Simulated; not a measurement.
## TlFe2S2: parallel and opposed starts

Wanted: the moments of TlFe2S2 and the energy of each order that was tried.

Method: LDA with U = 4.5 eV on Fe d; plane-wave spin-polarised DFT, collinear, default PAW files, self-consistent single point.

In doubt: warnings of the run leave room for a lower electronic state, so energies may not be the lowest and differences between runs may mislead.

**1. Starting point**

It takes space group I4/mmm (No. 139, tetragonal). The conventional cell has a = 3.626 Å, b = 3.626 Å, c = 14.529 Å, α = 90.00°, β = 90.00°, γ = 90.00°. Tl has 8 S at 3.34 Å and 4 Tl at 3.63 Å nearest. Fe has 4 S at 2.35 Å and 4 Fe at 2.56 Å nearest. Nearest to S lie 4 Fe at 2.35 Å. Farther neighbours and most contacts between anions are not listed.

**2. Start 1: ferro ++**

The first start has every moment pointing the same way.

Contents of input.yaml:

```yaml
crystal:
  lattice:
    - [-1.813012, 1.813012, 7.264464]
    - [1.813012, -1.813012, 7.264464]
    - [1.813012, 1.813012, -7.264464]
  atoms:
    - { symbol: Tl, position: [0.0, 0.0, 0.0] }
    - { symbol: Fe, position: [0.75, 0.25, 0.5], spin: 4.0 }
    - { symbol: Fe, position: [0.25, 0.75, 0.5], spin: 4.0 }
    - { symbol: S, position: [0.647283, 0.647283, 0.0] }
    - { symbol: S, position: [0.352717, 0.352717, 0.0] }
magnetization:
  spin_polarized: true
kpoints:
  mp_grid: { grid: [10, 10, 10] }
hamiltonian:
  xc: lda
  hubbard:
    sites: [{ species: Fe, l: d, u_eff: 4.5 }]
    projectors: ortho-atomic
scf:
  occupations: { method: fermi_dirac, width: 0.1 }
checkpoint:
  write: ground.run
  compress: false
  write_wavefunctions: false
  write_every: 100000
```

Command:

```sh
$ dft run input.yaml --threads 4 --pin off --max-ram 8192MiB --backend cpu --events-out ev --progress --plain --runs-dir out
```

Numbers of over 12 decimals in the logs are rounded to 6 here.

The program printed:

```text
basis.fft_grid_basis auto: the FFT boxes are laid along the combinations [[1, 0, 1], [0, 1, 1], [0, 0, 1]] of the cell's own vectors, 3.626, 3.626 and 7.704 Å long. The dense box has 25×25×54 points. Along the cell's own vectors, as sized, it would have 54×54×54, 4.67 times as many. Of the 16 symmetry operations that the crystal satisfies within crystal.symmetry.tolerance (time reversal apart; of a slab, those that k [...]
Engine: dft, aarch64-unknown-linux-gnu
Pseudopotentials: kind: paw
Pseudopotential: Tl, paw, valence charge 13, recommended cutoff 420 eV (normal), Tl.paw
Pseudopotential: Fe, paw, valence charge 16, recommended cutoff 420 eV (normal), Fe.paw
Pseudopotential: S, paw, valence charge 6, recommended cutoff 420 eV (normal), S.paw
Functional definition: SPW92
  exchange = slater_x
  correlation = pw_c
Crystal: 5 atoms, lattice volume = 95.514 Å³
Basis set: ecut = 420 eV, 1877 PW (Γ), FFT grids on a1+a3, a2+a3, a3
Bands: 39, of which v1, the nominal top of the filled ones, is band 29 counted from 1 (28 counted from 0)
Symmetry: 16 space group operations
Space group: I4/mmm (ITA 139), of the structure as read, at distance tolerance 4.6e-5 Å
Magnetic group: BNS 139.531 (UNI 1191), of the structure as read, at distance tolerance 4.6e-5 Å
k-points: 102 of 1000
Non-local potential: Tl, projectors of the file, l = 0: 2, l = 1: 2, l = 2: 2, l = 3: 1
Non-local potential: Fe, projectors of the file, l = 0: 3, l = 1: 2, l = 2: 3, l = 3: 1
Non-local potential: S, projectors of the file, l = 0: 2, l = 1: 2, l = 2: 2
PAW form: soft (Blöchl's): semilocal exchange-correlation on the pseudo side does not see the compensation charge
PAW frozen core: Tl, regenerated for the run's functional, and the local potential with it (the file was generated under x = pbe(κ = 0.804, μ = 0.219515), c = pbe(β = 0.066725))
PAW frozen core: Fe, regenerated for the run's functional, and the local potential with it (the file was generated under x = pbe(κ = 0.804, μ = 0.219515), c = pbe(β = 0.066725))
PAW frozen core: S, regenerated for the run's functional, and the local potential with it (the file was generated under x = pbe(κ = 0.804, μ = 0.219515), c = pbe(β = 0.066725))
PAW one-centre angular grid: Tl, 590 points (default); XC on 64 Gauss nodes
PAW one-centre angular grid: Fe, 590 points (default); XC on 64 Gauss nodes
PAW one-centre angular grid: S, 110 points (default); XC on 64 Gauss nodes
Initial density: superposition of atomic densities (chi_scale 0.1, normalization cell, long waves kept (reshape's long-wave potential 0.36 eV rms))
Starting moments: Σ|m| = 8 μB on 2 of 5 sites
Initial wavefunctions: pseudopotential atomic-orbital guess
Functional: x = slater, c = lda
iter 1 solved again at ethr=1.60e-3 eV; its pass at ethr=3.10e-3 eV (dr2=9.10e-1 eV) is discarded
SCF iter   1: F=—  HF=-21720.397644 eV  |F-HF|=—  |Δ(HF+E_count)|=         —  Δρ=3.12e-2 (↑1.95e-2 ↓3.12e-2)  dr2=9.13e-1  dr2_m=4.16e-1  M=7.001 μB ∫|m|=7.111 μB  β_m=0.30  ethr=1.60e-3  ⟨swp⟩=1.0  Hψ=40140  notcnv=0
preconditioner: auto → Kerker (q_TF=auto, 2.503 Å⁻¹)  [metal: Δε(μ)=0.011 eV  Ē_g=11.000 eV  σ=0.100 eV  W_gap=0.03  n_scr=24 (ndim 8)  ℏωp=24.3 eV  f_vac=0.000  D(μ)=2.44/eV (n_scr^D=12)]
spin=Collinear: Kerker preconditioning applied to the charge; magnetization (m = ρ↑ − ρ↓) channel mixes plain (no charge-response kernel on spin).
SCF iter   2: F=—  HF=-21720.750196 eV  |F-HF|=—  |Δ(HF+E_count)|=   3.53e-1  Δρ=2.20e-2 (↑1.76e-2 ↓2.20e-2)  dr2=4.83e-1  dr2_m=2.51e-1  M=6.998 μB ∫|m|=7.116 μB  β_m=0.30  ethr=1.60e-3  ⟨swp⟩=2.5  Hψ=12013  notcnv=0
SCF iter   3: F=—  HF=-21720.891409 eV  |F-HF|=—  |Δ(HF+E_count)|=   1.41e-1  Δρ=1.54e-2 (↑1.54e-2 ↓1.22e-2)  dr2=1.22e-1  dr2_m=1.42e-1  M=6.998 μB ∫|m|=7.126 μB  β_m=0.30  ethr=8.48e-4  ⟨swp⟩=2.0  Hψ=15083  notcnv=0  defer=211
SCF iter   4: F=—  HF=-21721.045572 eV  |F-HF|=—  |Δ(HF+E_count)|=   1.54e-1  Δρ=1.41e-2 (↑8.18e-3 ↓1.41e-2)  dr2=5.98e-2  dr2_m=1.02e-1  M=6.990 μB ∫|m|=7.090 μB  β_m=0.30  ethr=2.15e-4  ⟨swp⟩=2.3  Hψ=13891  notcnv=0  defer=233
SCF iter   5: F=—  HF=-21721.153931 eV  |F-HF|=—  |Δ(HF+E_count)|=   1.08e-1  Δρ=9.69e-3 (↑8.07e-3 ↓9.69e-3)  dr2=1.82e-2  dr2_m=6.50e-2  M=6.989 μB ∫|m|=7.093 μB  β_m=0.30  ethr=1.05e-4  ⟨swp⟩=2.0  Hψ=12231  notcnv=0  defer=241
SCF iter   6: F=—  HF=-21721.222790 eV  |F-HF|=—  |Δ(HF+E_count)|=   6.89e-2  Δρ=7.99e-3 (↑7.99e-3 ↓5.86e-3)  dr2=4.91e-3  dr2_m=4.15e-2  M=6.989 μB ∫|m|=7.092 μB  β_m=0.30  ethr=3.20e-5  ⟨swp⟩=2.0  Hψ=13268  notcnv=0  defer=241
SCF iter   7: F=—  HF=-21721.271379 eV  |F-HF|=—  |Δ(HF+E_count)|=   4.86e-2  Δρ=6.79e-3 (↑5.31e-3 ↓6.79e-3)  dr2=2.82e-3  dr2_m=3.17e-2  M=6.983 μB ∫|m|=7.078 μB  β_m=0.30  ethr=8.61e-6  ⟨swp⟩=2.1  Hψ=11708  notcnv=0  defer=241
SCF iter   8: F=—  HF=-21721.307626 eV  |F-HF|=—  |Δ(HF+E_count)|=   3.62e-2  Δρ=5.68e-3 (↑4.31e-3 ↓5.68e-3)  dr2=1.68e-3  dr2_m=2.18e-2  M=6.980 μB ∫|m|=7.072 μB  β_m=0.30  ethr=4.95e-6  ⟨swp⟩=2.1  Hψ=11480  notcnv=0  defer=239
Mixer restart at iter 8: flushing history
spin-set hold released at iteration 8 (site moments contracting): the magnetisation degrees of freedom join the quasi-Newton model from the next iteration; the mixer history was flushed
[...]
SCF 1 converged in 26 iterations: F = -21721.414531 eV  dr2 = 1.90e-8
  greatest PAW one-centre occupation: 1.006 electrons in one spin orbital (limit 2), on the Fe atom at site 2 (counted from 0), in its partial waves of l = 1
Following the negative reading down, search 1: the free energy F (with its fill's electron-count term) along its direction. At the converged state itself: F - F(close) = +1.746e-10 eV
  point 1 (+, 4.0e-4 eV away): F - F(close) = -5.406e-5 eV
  point 2 (+, 1.6e-3 eV away): F - F(close) = -2.158e-4 eV
  point 3 (+, 6.4e-3 eV away): F - F(close) = -8.818e-4 eV
  point 4 (+, 2.6e-2 eV away): F - F(close) = -3.671e-3 eV
  point 5 (+, 1.0e-1 eV away): F - F(close) = -1.510e-2 eV
  point 6 (+, 4.1e-1 eV away): F - F(close) = -5.564e-2 eV
  point 7 (+, 1.6e0 eV away): F - F(close) = -1.519e-1 eV
  point 8 (+, 6.6e0 eV away): F - F(close) = -1.583e-1 eV
  point 9 (+, 2.6e1 eV away): F - F(close) = +4.426e-1 eV
  point 10 (-, 4.1e-1 eV away): F - F(close) = -2.265e-3 eV
  point 11 (-, 1.6e0 eV away): F - F(close) = +1.054e-1 eV
Initial density: handed on by an earlier stage of this run
Starting moments: Σ|m| = 8 μB on 2 of 5 sites; this step starts from the density that it was given
Initial wavefunctions: those handed on with the density
[...]
preconditioner: auto → Kerker (q_TF=auto, 2.503 Å⁻¹)  [metal: Δε(μ)=0.008 eV  Ē_g=10.782 eV  σ=0.100 eV  W_gap=0.02  n_scr=24 (ndim 8)  ℏωp=24.3 eV  f_vac=0.000  D(μ)=1.38/eV (n_scr^D=2)]
spin=Collinear: Kerker preconditioning applied to the charge; magnetization (m = ρ↑ − ρ↓) channel mixes plain (no charge-response kernel on spin).
[...]
SCF iter   6: F=—  HF=-21721.684580 eV  |F-HF|=—  |Δ(HF+E_count)|=   1.12e-5  Δρ=1.77e-4 (↑1.77e-4 ↓1.76e-4)  dr2=1.57e-4  dr2_m=3.23e-7  M=6.682 μB ∫|m|=6.718 μB  β_m=0.95  ethr=4.22e-7  ⟨swp⟩=2.1  Hψ=9962  notcnv=0  defer=13
SCF iter   7: F=—  HF=-21721.684556 eV  |F-HF|=—  |Δ(HF+E_count)|=   2.44e-5  Δρ=4.29e-5 (↑2.71e-5 ↓4.29e-5)  dr2=7.41e-6  dr2_m=1.61e-7  M=6.681 μB ∫|m|=6.716 μB  β_m=0.98  ethr=2.75e-7  ⟨swp⟩=2.0  Hψ=9064  notcnv=0  defer=13
SCF iter   8: F=—  HF=-21721.684555 eV  |F-HF|=—  |Δ(HF+E_count)|=   1.32e-6  Δρ=2.80e-5 (↑1.35e-5 ↓2.80e-5)  dr2=1.71e-6  dr2_m=8.06e-8  M=6.681 μB ∫|m|=6.717 μB  β_m=0.99  ethr=1.30e-8  ⟨swp⟩=2.0  Hψ=10256  notcnv=0  defer=162
SCF iter   9: F=—  HF=-21721.684555 eV  |F-HF|=—  |Δ(HF+E_count)|=   1.08e-7  Δρ=6.63e-6 (↑6.43e-6 ↓6.63e-6)  dr2=1.71e-7  dr2_m=9.21e-10  M=6.681 μB ∫|m|=6.716 μB  β_m=0.96  ethr=2.99e-9  ⟨swp⟩=2.2  Hψ=9746  notcnv=0  defer=164
SCF iter  10: F=-21721.684554 eV  HF=-21721.684554 eV  |F-HF|=5.24e-10  |Δ(HF+E_count)|=   2.14e-8  Δρ=7.45e-7 (↑6.27e-7 ↓7.45e-7)  dr2=2.59e-9  dr2_m=7.41e-11  M=6.681 μB ∫|m|=6.716 μB  ethr=1.75e-10  ⟨swp⟩=6.5  Hψ=21294  notcnv=0
SCF 2 converged in 10 iterations: F = -21721.684554 eV  dr2 = 2.59e-9
The result is that of the SCF that stage 1 started: 0.27 eV lower in free energy than the state whose close was followed first; 26 iterations were spent on what was left
Symmetry: 4 space group operations
k-points: 282 of 1000
Initial density: read from a saved state, or passed on in memory by an earlier SCF of this step, an earlier step, the calling program or the single point that the run made first
Initial wavefunctions: those read from a saved state, or passed on in memory by an earlier step or the calling program
iter 1 solved again at ethr=4.61e-12 eV; its pass at ethr=1.75e-6 eV (dr2=2.63e-9 eV) is discarded
SCF iter   1: F=—  HF=-21721.684554 eV  |F-HF|=—  |Δ(HF+E_count)|=         —  Δρ=7.55e-7 (↑6.34e-7 ↓7.55e-7)  dr2=2.61e-9  dr2_m=7.73e-11  M=6.681 μB ∫|m|=6.716 μB  ethr=4.61e-12  ⟨swp⟩=1.0  Hψ=104042  notcnv=0
preconditioner: auto → Kerker (q_TF=auto, 2.503 Å⁻¹)  [metal: Δε(μ)=0.017 eV  Ē_g=10.699 eV  σ=0.100 eV  W_gap=0.04  n_scr=24 (ndim 8)  ℏωp=24.3 eV  f_vac=0.000  D(μ)=1.48/eV (n_scr^D=2)]
spin=Collinear: Kerker preconditioning applied to the charge; magnetization (m = ρ↑ − ρ↓) channel mixes plain (no charge-response kernel on spin).
SCF iter   2: F=—  HF=-21721.682782 eV  |F-HF|=—  |Δ(HF+E_count)|=   1.77e-3  Δρ=5.49e-4 (↑3.61e-4 ↓5.49e-4)  dr2=7.17e-4  dr2_m=1.59e-5  M=6.686 μB ∫|m|=6.721 μB  ethr=1.75e-6  ⟨swp⟩=4.3  Hψ=143000  notcnv=0
SCF iter   3: F=—  HF=-21721.684540 eV  |F-HF|=—  |Δ(HF+E_count)|=   1.76e-3  Δρ=5.35e-5 (↑4.20e-5 ↓5.35e-5)  dr2=4.03e-5  dr2_m=4.84e-7  M=6.680 μB ∫|m|=6.716 μB  ethr=1.75e-6  ⟨swp⟩=4.0  Hψ=86652  notcnv=0
SCF iter   4: F=—  HF=-21721.684555 eV  |F-HF|=—  |Δ(HF+E_count)|=   1.47e-5  Δρ=1.77e-5 (↑1.77e-5 ↓1.68e-5)  dr2=1.02e-6  dr2_m=5.36e-9  M=6.681 μB ∫|m|=6.717 μB  ethr=7.41e-8  ⟨swp⟩=3.0  Hψ=63159  notcnv=0
an SCF along what the orbitals of the run's state read of its open shells (or to have them read: on a GPU, or by another smearing), with 12 of the crystal's symmetry operations given up (282 k-points in place of 102), reached no lower state that the run goes on to. This is no proof of a minimum
SCF converged after 10 iterations
Magnetization: 6.6811 μB (31.8405 up, 25.1595 down)
Absolute magnetization: 6.7177 μB (∫|ρ↑−ρ↓|, with the PAW one-centre terms)
Spin contamination: 0.1257 ħ² per cell (⟨S²⟩ above its minimum at these occupations)
Per-site moments (μB) at R_I (Å): [(0.038112, 1.377592), (2.958598, 0.968644), (2.958598, 0.968644), (0.087302, 0.968644), (0.087302, 0.968644)]
Free energy (F): -21721.684554 eV
Harris-Foulkes:  -21721.684554 eV  (|F-HF|=5.24e-10)
Internal energy: -21721.634953 eV  (E = F + TS)
E sigma→0 (E₀):  -21721.659754 eV
Entropy (-TS):   -0.049601 eV (-9.920 meV/atom)
Fermi energy:    9.962413 eV
--- Per-component energies (eV) ---
  E_band       = -678.337092
  E_kinetic    = 1244.977139
  E_local      = -8890.732990  (includes V_loc(G=0)·N_el)
  E_nonlocal   = 843.948133
  E_hartree    = 3829.034151
  E_xc         = -653.268687
  E_vxc        = -618.414527  (∫ρ·V_xc dr)
  E_hubbard    = 3.531553  (on-site DFT+U / exact-exchange correction)
  E_vhub       = -23.273800  (the Hubbard potential's part of the band-sum identity)
  E_paw        = -13623.995722  (= ΣΔE_a)
  E_vpaw       = -892.912199  (= ΣTr[D̂ρ^β])
  E_aug_tail   = 0.001680  (compensation charges beyond the density's cutoff)
  E_ewald      = -4476.098116
  E_core_change = 0.967906  (= ΣΔE_core)
  E_smearing   = -0.049601  (= −TS)
  E_closure    = -0.000000  (closes the sum)
  Σ components = -21721.684554   (vs F -21721.684554, Δ=0.00e0)
--- Band table (eV; the first three rows and the last of 204) ---
  k-point 0 ↑: bands = [... 25 lower, 7.2403, 7.4472, 7.8855, 7.8855, 8.3333, 9.8455, 9.8455, 12.1760, ... 6 higher]
  k-point 1 ↑: bands = [... 25 lower, 6.7084, 7.1162, 7.4236, 8.1195, 8.5299, 9.4370, 10.1110, 12.6783, ... 6 higher]
  k-point 2 ↑: bands = [... 25 lower, 6.0324, 6.5212, 6.5638, 8.2859, 8.5499, 8.7698, 10.1334, 13.0948, ... 6 higher]
  k-point 101 ↓: bands = [... 25 lower, 10.8086, 11.1753, 11.7698, 12.9179, 12.9179, 13.3988, 13.4205, 13.4205, ... 6 higher]
Occupation matrices written to <dir>
```

Run time: 2.4 min. Hardware: 4 threads of Arm Neoverse V2, shared host; peak memory 4.8 GiB; 9.5 min of CPU time.

Site moment by atom:

```tsv
atom	site moment (μB)
Tl1	0.04
Fe2	2.96
Fe3	2.96
S4	0.09
S5	0.09
```

The run ends ferromagnetic, with moments up to 2.96 μB.

**3. Start 2: antiferro +−**

Now an order with opposed moments, at the same cutoff and smearing.

To compare like with like, the orbital state of the lowest run so far is carried over.

Contents of input.yaml:

```yaml
crystal:
  lattice:
    - [-1.813012, 1.813012, 7.264464]
    - [1.813012, -1.813012, 7.264464]
    - [1.813012, 1.813012, -7.264464]
  atoms:
    - { symbol: Tl, position: [0.0, 0.0, 0.0] }
    - { symbol: Fe, position: [0.75, 0.25, 0.5], spin: 4.0 }
    - { symbol: Fe, position: [0.25, 0.75, 0.5], spin: -4.0 }
    - { symbol: S, position: [0.647283, 0.647283, 0.0] }
    - { symbol: S, position: [0.352717, 0.352717, 0.0] }
magnetization:
  spin_polarized: true
kpoints:
  mp_grid: { grid: [10, 10, 10] }
hamiltonian:
  xc: lda
  hubbard:
    occupation_matrices:
      a1_more:
        matrix:
          - [0.982, 0.0, 0.0, 0.0, 0.0]
          - [0.0, 0.9762, 0.0, 0.0, 0.0]
          - [0.0, 0.0, 0.9762, 0.0, 0.0]
          - [0.0, 0.0, 0.0, 0.9872, 0.0]
          - [0.0, 0.0, 0.0, 0.0, 0.9817]
      a1_less:
        matrix:
          - [0.8623, 0.0, 0.0, 0.0, 0.0]
          - [0.0, 0.1448, 0.0, 0.0, 0.0]
          - [0.0, 0.0, 0.1448, 0.0, 0.0]
          - [0.0, 0.0, 0.0, 0.0911, 0.0]
          - [0.0, 0.0, 0.0, 0.0, 0.5952]
      a2_more:
        matrix:
          - [0.982, 0.0, 0.0, 0.0, 0.0]
          - [0.0, 0.9762, 0.0, 0.0, 0.0]
          - [0.0, 0.0, 0.9762, 0.0, 0.0]
          - [0.0, 0.0, 0.0, 0.9872, 0.0]
          - [0.0, 0.0, 0.0, 0.0, 0.9817]
      a2_less:
        matrix:
          - [0.8623, 0.0, 0.0, 0.0, 0.0]
          - [0.0, 0.1448, 0.0, 0.0, 0.0]
          - [0.0, 0.0, 0.1448, 0.0, 0.0]
          - [0.0, 0.0, 0.0, 0.0911, 0.0]
          - [0.0, 0.0, 0.0, 0.0, 0.5952]
    sites:
      - { site: 1, l: d, u_eff: 4.5, starting_ns: [{ spin: up, occupation_matrix: a1_more }, { spin: down, occupation_matrix: a1_less }] }
      - { site: 2, l: d, u_eff: 4.5, starting_ns: [{ spin: up, occupation_matrix: a2_less }, { spin: down, occupation_matrix: a2_more }] }
    projectors: ortho-atomic
scf:
  occupations: { method: fermi_dirac, width: 0.1 }
  lower_state_search: "off"
checkpoint:
  write: ground.run
  compress: false
  write_wavefunctions: false
  write_every: 100000
```

The program printed:

```text
[...]
Crystal: 5 atoms, lattice volume = 95.514 Å³
Basis set: ecut = 420 eV, 1877 PW (Γ), FFT grids on a1+a3, a2+a3, a3
Bands: 39, of which v1, the nominal top of the filled ones, is band 29 counted from 1 (28 counted from 0)
Symmetry: 8 space group operations
[...]
k-points: 102 of 1000 (time reversal used)
[...]
Starting moments: Σ|m| = 8 μB on 2 of 5 sites
Starting magnetic order: antiferromagnet; an inversion exchanges its spin sublattices: spin-degenerate at every k-point
[...]
SCF iter   1: F=—  HF=-21721.595141 eV  |F-HF|=—  |Δ(HF+E_count)|=         —  Δρ=6.32e-2 (↑6.32e-2 ↓6.32e-2)  dr2=4.29e0  dr2_m=2.38e0  M=0.000 μB ∫|m|=6.058 μB  β_m=0.30  ethr=3.10e-3  ⟨swp⟩=5.9  Hψ=30669  notcnv=0  defer=6
[...]
SCF iter  24: F=-21721.422755 eV  HF=-21721.422756 eV  |F-HF|=8.88e-9  |Δ(HF+E_count)|=   1.29e-8  Δρ=1.71e-6 (↑1.35e-6 ↓1.71e-6)  dr2=9.18e-9  dr2_m=3.86e-10  M=0.000 μB ∫|m|=6.092 μB  ethr=3.58e-11  ⟨swp⟩=2.1  Hψ=14712  notcnv=0
SCF 1 converged in 24 iterations: F = -21721.422755 eV  dr2 = 9.18e-9
[...]
No search for a lower state was made along the close's negative reading: the deck asks for none (scf.lower_state_search: off) (following: asked_to_warn; scf.lower_state_search in the input reference).
SCF converged after 24 iterations
an eigenvalue changed by more than its tolerance at an iteration that met the thresholds in force, so the SCF went on 2 times, its first undamped step at iteration 19: the last check found none over its tolerance
Magnetization: 0.0000 μB (28.5000 up, 28.5000 down)
Absolute magnetization: 6.0911 μB (∫|ρ↑−ρ↓|, with the PAW one-centre terms)
[...]
Per-site moments (μB) at R_I (Å): [(3.3912452841836926e-7, 1.377592), (2.745154, 0.968644), (-2.745152, 0.968644), (1.9253134508614227e-6, 0.968644), (1.9253134505879348e-6, 0.968644)]
Free energy (F): -21721.422755 eV
[...]
Internal energy: -21721.314470 eV  (E = F + TS)
E sigma→0 (E₀):  -21721.368613 eV
Entropy (-TS):   -0.108285 eV (-21.657 meV/atom)
Fermi energy:    10.167482 eV
[...]
--- Specified on-site occupations, and those of the state reported ---
  electrons in the specified blocks: 13.4830 specified, 13.5605 found
  site 1 (l=d) ↓: largest change of an orbital's occupation 0.0758; electrons 1.8382 specified, 1.9524 found; spectral distance 0.0844
  site 2 (l=d) ↑: largest change of an orbital's occupation 0.0758; electrons 1.8382 specified, 1.9524 found; spectral distance 0.0844
[...]
Occupation matrices written to <dir>
```

Elapsed: 32 s, on 4 threads; peak memory 0.86 GiB; 2.1 min of CPU time.

Site moment by atom:

```tsv
atom	site moment (μB)
Tl1	0.00
Fe2	2.75
Fe3	-2.75
S4	0.00
S5	0.00
```

The run ends antiferromagnetic, with moments up to 2.75 μB, 52.4 meV an atom above the first run in free energy.

(Part 1 of 2 ends here.)

[Logs and program files are shortened in this print: banners, set-up blocks, solver, clock and traceback lines can be left out without a mark of their own.]

[Logs are printed without paths, hosts, clocks, repeated set-up lines and the standing remarks that a program may print on its own settings, such as how far it seeks lower states.]

[Hosts, paths, dates, database ids (printed as entryN), source tags and the programs' standing remarks are cut or masked in the printed files.]

[Where a cell is said to come from a database of computed structures, the database is the Materials Project.]
